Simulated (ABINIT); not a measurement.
# Quasiparticle gap of Ca2Sn (Fm-3m) in ABINIT, part 2 of 2

Aim: the G0W0 gap of Ca2Sn (Fm-3m) on PBEsol with spin-orbit coupling, step by step.

ABINIT 10.8.3; PBEsol and many-body steps on it, plane waves. Known limits of the many-body steps: not at the basis limit; exchange with frozen shells missing; mesh may overstate the screening; screening head approximate; coarse k mesh.

So far. Step 2 (Ground state): The gap is indirect, with the least direct gap 0.07 eV higher. Step 3 (Empty states on the mesh, 2×2×2 mesh, 154 bands): On this mesh the gap is 0.519 eV.

## (4) Screening, 2×2×2 mesh, 140 bands, screening to 98 eV

The RPA dielectric matrix is built and inverted for each q.

This step: RPA screening on PBEsol with spin-orbit coupling, plane waves, norm-conserving pseudopotentials.

File run.abi:

```
acell 3*1.0 Angstrom
rprim 
  0.000000000000 3.780530860000 3.780530860000
  3.780530860000 0.000000000000 3.780530860000
  3.780530860000 3.780530860000 0.000000000000
ntypat 2
znucl 20 50
natom 3
typat 1 1 2
xred 
  0.750000000000 0.750000000000 0.750000000000
  0.250000000000 0.250000000000 0.250000000000
  0.000000000000 0.000000000000 0.000000000000
pp_dirpath "pseudos"
pseudos "Ca.upf, Sn.upf"
ecut 32
nspinor 2
ngkpt 2 2 2
nshiftk 1
shiftk 0 0 0
kptopt 1
chksymbreak 0
istwfk *1
occopt 1
irdwfk 1
optdriver 3
nband 140
ecuteps 3.6
inclvkb 0
awtr 1
symchi 1
indata_prefix "in"
outdata_prefix "out"
tmpdata_prefix "tmp"
```

Launch:

```console
> OMP_NUM_THREADS=1 mpirun -n 4 abinit run.abi > log
```

Numbers of over 12 decimals in the logs are rounded to 6 here.

Log:

```text
.Version 10.8.3 of ABINIT. v10.8.2 released Aug 2026.

 Symmetries : space group Fm -3 m (#225); Bravais cF (face-center cubic)
[... echo of the input left out ...]
== DATASET  1 ==================================================================
-   mpi_nproc: 4, omp_nthreads: 1 (-1 if OMP is not activated)

--- !DatasetInfo
iteration_state: {dtset: 1, }
dimensions: {natom: 3, nkpt: 3, mband: 140, nsppol: 1, nspinor: 2, nspden: 1, mpw: 6346, }
cutoff_energies: {ecut:  32.0, pawecutdg:  -1.0, }
electrons: {nelect:   3.40000000E+01, charge:   0.00000000E+00, occopt:   1.00000000E+00, tsmear:   1.00000000E-02, }

 SCREENING: Calculation of the susceptibility and dielectric matrices

 Based on a program developped by R.W. Godby, V. Olevano, G. Onida, and L. Reining.
 Incorporated in ABINIT by V. Olevano, G.-M. Rignanese, and M. Torrent.
.Using double precision arithmetic ; gwpc =  8

[... cell and pseudopotentials left out ...]
--------------------------------------------------------------------------------

 ==== K-mesh for the wavefunctions ====
 Number of points in the irreducible wedge :     3
[... list of points left out ...]
 Together with 48 symmetry operations and time-reversal symmetry
 yields     8 points in the full Brillouin Zone.

 ==== Q-mesh for the screening function ====
 Number of points in the irreducible wedge :     3
[... list of points left out ...]
 Together with 48 symmetry operations and time-reversal symmetry
 yields     8 points in the full Brillouin Zone.

 setmesh: FFT mesh size selected  =    36x   36x   36
          total number of points  =        46656

 vcoul_init : cutoff-mode = AUXILIARY_FUNCTION
 q-points for optical limit:   1
     1)      0.000010    0.000020    0.000030

- screening: taking advantage of time-reversal symmetry
- Maximum band index for partially occupied states nbvw = 34
- Remaining bands to be divided among processors   nbcw = 106
- Number of bands treated by each node ~26

 Number of electrons calculated from density =   34.0000; Expected =   34.0000
 average of density, n =  0.046622
 r_s =    1.7236
 omega_plasma =   20.8282 [eV]

 calculating chi0 at frequencies [eV] :
  1    0.000000E+00    0.000000E+00
  2    0.000000E+00    2.082824E+01

--------------------------------------------------------------------------------
  q-point number  1        q = ( 0.000000, 0.000000, 0.000000) [r.l.u.]
--------------------------------------------------------------------------------
[... chi0 elements left out ...]
 For q-point:  0.000010 0.000020 0.000030
  dielectric constant =  36.7700
  dielectric constant without local fields =  46.9761

  Average fulfillment of the sum rule on Im[epsilon] for q-point    1 :     47.58  [%]
[... wings left out ...]
  q-point number  2        q = ( 0.500000, 0.000000, 0.000000) [r.l.u.]
--------------------------------------------------------------------------------
[... chi0 elements left out ...]
  Average fulfillment of the sum rule on Im[epsilon] for q-point    2 :     54.39  [%]

 [... 1 further q-points ...]
```

The job ended after 18 s (4 MPI ranks of Arm Neoverse V2, shared host; peak memory 1.5 GiB).

Numbers from this step:

```
ε∞ with local fields, on this mesh, along the program's q direction : 36.77
the same without local fields                                       : 46.98
plasma frequency                                                    : 20.83 eV
plane waves in the screening matrix                                 : 259
```

Local fields lower ε∞ by 22 %. On a Γ-centred mesh this coarse the value itself is usually too large, while a short band sum pulls it down.

## (5) Self-energy, 2×2×2 mesh, 140 bands, screening to 98 eV

The self-energy is evaluated for the states that the input lists, and the levels follow from it, in one-shot runs by the linearised quasiparticle equation.

This step: G0W0 on PBEsol with spin-orbit coupling, plane waves, norm-conserving pseudopotentials.

Changes to run.abi since step 4:

```diff
@@ -25,8 +25,19 @@
 irdwfk 1
-optdriver 3
+optdriver 4
 nband 140
+gwcalctyp 0
+ecutsigx 32
+symsigma 0
+nkptgw 3
+kptgw 
+  0.5000000000 0.0000000000 0.0000000000
+  0.5000000000 0.5000000000 0.0000000000
+  0.0000000000 0.0000000000 0.0000000000
+bdgw 
+  31 38
+  31 38
+  31 40
 ecuteps 3.6
-inclvkb 0
-awtr 1
-symchi 1
+irdscr 1
+ppmodel 1
 indata_prefix "in"
```

Log:

```text
.Version 10.8.3 of ABINIT. v10.8.2 released Aug 2026.

 Symmetries : space group Fm -3 m (#225); Bravais cF (face-center cubic)
[... echo of the input left out ...]
== DATASET  1 ==================================================================
-   mpi_nproc: 4, omp_nthreads: 1 (-1 if OMP is not activated)

--- !DatasetInfo
iteration_state: {dtset: 1, }
dimensions: {natom: 3, nkpt: 3, mband: 140, nsppol: 1, nspinor: 2, nspden: 1, mpw: 6346, }
cutoff_energies: {ecut:  32.0, pawecutdg:  -1.0, }
electrons: {nelect:   3.40000000E+01, charge:   0.00000000E+00, occopt:   1.00000000E+00, tsmear:   1.00000000E-02, }

 SIGMA: Calculation of the GW corrections

 Based on a program developped by R.W. Godby, V. Olevano, G. Onida, and L. Reining.
 Incorporated in ABINIT by V. Olevano, G.-M. Rignanese, and M. Torrent.
.Using double precision arithmetic ; gwpc =  8

[... cell and pseudopotentials left out ...]
--------------------------------------------------------------------------------

 ==== K-mesh for the wavefunctions ====
 Number of points in the irreducible wedge :     3
[... list of points left out ...]
 Together with 48 symmetry operations and time-reversal symmetry
 yields     8 points in the full Brillouin Zone.

 ==== Q-mesh for screening function ====
 Number of points in the irreducible wedge :     3
[... list of points left out ...]
 Together with 48 symmetry operations and time-reversal symmetry
 yields     8 points in the full Brillouin Zone.

 vcoul_init : cutoff-mode = AUXILIARY_FUNCTION
 q-points for optical limit:   1
     1)      0.000010    0.000020    0.000030
 setmesh: FFT mesh size selected  =    54x   54x   54
          total number of points  =       157464

 Number of electrons calculated from density =   34.0000; Expected =   34.0000
 average of density, n =  0.046622
 r_s =    1.7236
 omega_plasma =   20.8282 [eV]

 === KS Band Gaps ===
  >>>> For spin  1
   Minimum direct gap =   0.5935 [eV], located at k-point      :   0.5000  0.5000  0.0000
   Fundamental gap    =   0.5188 [eV], Top of valence bands at :   0.5000  0.0000  0.0000
                                       Bottom of conduction at :   0.5000  0.5000  0.0000
 SIGMA fundamental parameters:
 PLASMON POLE MODEL  1
 number of plane-waves for SigmaX                 6231
 number of plane-waves for SigmaC and W            259
 number of plane-waves for wavefunctions          6231
 number of bands                                   140
 number of independent spin polarizations            1
 number of spinorial components                      2
 number of k-points in IBZ                           3
 number of q-points in IBZ                           3
 number of symmetry operations                      48
 number of k-points in BZ                            8
 number of q-points in BZ                            8
 number of frequencies for dSigma/dE                 9
 frequency step for dSigma/dE [eV]                0.25
 number of omega for Sigma on real axis              0
 max omega for Sigma on real axis  [eV]           0.00
 zcut for avoiding poles [eV]                     0.10

 EPSILON^-1 parameters (SCR file):
 dimension of the eps^-1 matrix on file            259
 dimension of the eps^-1 matrix used               259
 number of plane-waves for wavefunctions          6231
 number of bands                                   140
 number of q-points in IBZ                           3
 number of frequencies                               2
 number of real frequencies                          1
 number of imag frequencies                          1

 matrix elements of self-energy operator (all in [eV])

 Perturbative Calculation

--- !SelfEnergy_ee
iteration_state: {dtset: 1, }
kpoint     : [   0.500,    0.000,    0.000, ]
spin       : 1
KS_gap     :    2.187
QP_gap     :    3.121
Delta_QP_KS:    0.935
data: !SigmaeeData |
     Band     E0 <VxcDFT>   SigX SigC(E0)      Z dSigC/dE  Sig(E)    E-E0       E
       31   3.342 -10.376 -11.731   1.359   0.774  -0.292 -10.373   0.003   3.345
       32   3.342 -10.376 -11.731   1.359   0.774  -0.292 -10.373   0.003   3.345
       33   3.555 -10.336 -11.531   1.238   0.774  -0.291 -10.303   0.033   3.589
       34   3.555 -10.336 -11.531   1.238   0.774  -0.291 -10.303   0.034   3.589
       35   5.742 -10.078  -4.874  -3.936   0.763  -0.310  -9.110   0.968   6.710
       36   5.742 -10.078  -4.874  -3.936   0.763  -0.310  -9.110   0.968   6.710
       37   5.745 -10.270  -4.946  -3.979   0.761  -0.314  -9.247   1.024   6.769
       38   5.745 -10.270  -4.946  -3.979   0.761  -0.314  -9.247   1.024   6.769

--- !SelfEnergy_ee
iteration_state: {dtset: 1, }
kpoint     : [   0.500,    0.500,    0.000, ]
spin       : 1
KS_gap     :    0.594
QP_gap     :    1.296
Delta_QP_KS:    0.702
data: !SigmaeeData |
     Band     E0 <VxcDFT>   SigX SigC(E0)      Z dSigC/dE  Sig(E)    E-E0       E
       31   3.292  -9.888 -11.638   1.489   0.776  -0.289 -10.091  -0.202   3.089
       32   3.292  -9.888 -11.638   1.489   0.776  -0.289 -10.090  -0.202   3.089
[...]
--- !SelfEnergy_ee
iteration_state: {dtset: 1, }
kpoint     : [   0.000,    0.000,    0.000, ]
spin       : 1
KS_gap     :    1.744
QP_gap     :    2.055
Delta_QP_KS:    0.311
data: !SigmaeeData |
     Band     E0 <VxcDFT>   SigX SigC(E0)      Z dSigC/dE  Sig(E)    E-E0       E
[...]
36   5.078  -8.508  -4.511  -3.435   0.784  -0.275  -8.067   0.441   5.518
       37   5.334 -11.391  -5.594  -4.052   0.760  -0.316 -10.066   1.325   6.660
       38   5.334 -11.391  -5.594  -4.053   0.760  -0.316 -10.066   1.325   6.659
       39   5.334 -11.391  -5.594  -4.052   0.760  -0.316 -10.065   1.325   6.660
       40   5.334 -11.391  -5.594  -4.053   0.760  -0.316 -10.066   1.325   6.659

 New Fermi energy :        1.500422E-01 Ha ,    4.082857E+00 eV

 === QP Band Gaps ===
  >>>> For spin  1
   Minimum direct gap =   1.2958 [eV], located at k-point      :   0.5000  0.5000  0.0000
   Fundamental gap    =   0.9886 [eV], Top of valence bands at :   0.5000  0.0000  0.0000
                                       Bottom of conduction at :   0.5000  0.5000  0.0000

== END DATASET(S) ==============================================================
================================================================================

 -outvars: echo values of variables after computation  --------
           etotal      0.0000000000E+00
            nband         140
             nkpt           3
          spgroup         225
 [... the other variables as echoed above ...]

 Calculation completed.
```

Run time: 57 s. Hardware: 4 MPI ranks; peak memory 1.8 GiB; 3.8 min of CPU time.

Numbers from this step:

```yaml
g0w0_gap_on_the_points_computed: 0.988 eV
starting_gap_on_the_mesh: 0.5186 eV
k_of_the_valence_top: 0.5, 0, 0
k_of_the_conduction_bottom: 0.5, 0.5, 0
z_at_the_valence_top: 0.774
z_at_the_conduction_bottom: 0.782
least_direct_g0w0_gap_on_the_computed_points: 1.296 eV
```

The gap on the mesh goes from 0.52 eV to 0.99 eV, a correction of +0.47 eV.

Limits: finite bands, cutoff and mesh; exchange with frozen shells missing; screening head approximate; coarse k mesh. v1 is the top filled band, c1 the lowest empty one. Levels before and after the correction, in eV, zero at the valence-band top of each column:

```tsv
	conduction bottom	valence top
Kohn-Sham	0.52	0.00
G0W0	0.99	0.00
```

```tsv
	level	energy (eV)
Kohn-Sham	(0.5 0 0) v3	-0.213
Kohn-Sham	(0.5 0 0) v2-v1	0.000
Kohn-Sham	(0.5 0 0) c1-c2	2.186
Kohn-Sham	(0.5 0 0) c3	2.190
Kohn-Sham	(0.5 0.5 0) v3	-0.263
Kohn-Sham	(0.5 0.5 0) v2-v1	-0.075
Kohn-Sham	(0.5 0.5 0) c1-c2	0.519
Kohn-Sham	(0.5 0.5 0) c3	1.407
G0W0	(0.5 0 0) v3	-0.244
G0W0	(0.5 0 0) v2-v1	0.000
G0W0	(0.5 0 0) c1-c2	3.121
G0W0	(0.5 0 0) c3	3.180
G0W0	(0.5 0.5 0) v3	-0.500
G0W0	(0.5 0.5 0) v2-v1	-0.308
G0W0	(0.5 0.5 0) c1-c2	0.988
G0W0	(0.5 0.5 0) c3	2.321
```

## (6) Where the time went

Times are wall times on 4 MPI ranks of Arm Neoverse V2, shared host, good to a factor of about two.

```tsv
step	time	share	memory (GiB)
ground state	86 s	35 %	0.51
empty states on the mesh	87 s	35 %	0.46
screening	18 s	7 %	1.5
self-energy	57 s	23 %	1.8
```

## (7) Outcome

* PBEsol gap: 0.52 eV, indirect
* G0W0 gap on the mesh: 0.99 eV
* GW settings: 2×2×2 mesh, 140 bands, screening to 98 eV, Godby-Needs plasmon pole
* known limits: not at the basis limit; exchange with frozen shells missing; mesh may overstate the screening; screening head approximate; coarse k mesh

In words: G0W0 moves the gap on the mesh from 0.52 eV to 0.99 eV (+0.47 eV), with Z of 0.77 and 0.78 at the edges. Local fields lower the RPA ε∞ on this mesh from 46.98 to 36.77; a Γ-centred mesh this coarse tends to raise both, most where the direct gap is narrow, while a short band sum lowers them. Bands and cutoff are finite, so the gap is not at the basis limit. The miss can reach some tenths of an eV and take either sign; the mesh is an error of its own. The 2×2×2 mesh is coarse for this cell, which bears on the long-range parts of exchange and screening. The norm-conserving file of at least one element keeps a d shell over frozen s and p shells of the same row. Exchange with those shells is missing from the self-energy, an error of 0.3 to 0.9 eV in cases checked, whose sign depends on which edge lies on those atoms. The RPA ε∞ on this mesh reaches over 25; with a narrow direct gap a coarse mesh can overstate it, and the correction is then too small. The long-wavelength limit of the screening leaves out the non-local commutator, which shifts ε∞.

[Paths, hosts, dates, memory and timing lines, banners, echoed tables and standing remarks are left out of the program output.]

[Logs are printed without paths, hosts, clocks, repeated set-up lines and the standing remarks that a program may print on its own settings, such as how far it seeks lower states.]

[Runs of the session that timed out or met a known fault of the program may be left out.]

[Hosts, paths, dates, database ids (printed as entryN), source tags and the programs' standing remarks are cut or masked in the printed files.]

[G0W0 gaps are taken among the corrected bands and points alone; a level outside them can change the order at an edge.]

[Where the unnamed code stands beside ABINIT at settings called matched, ABINIT's density can come from a denser mesh and the files from another edition; pairs whose starting gaps differed by over 0.03 eV were left out, so agreement reads better than it is.]
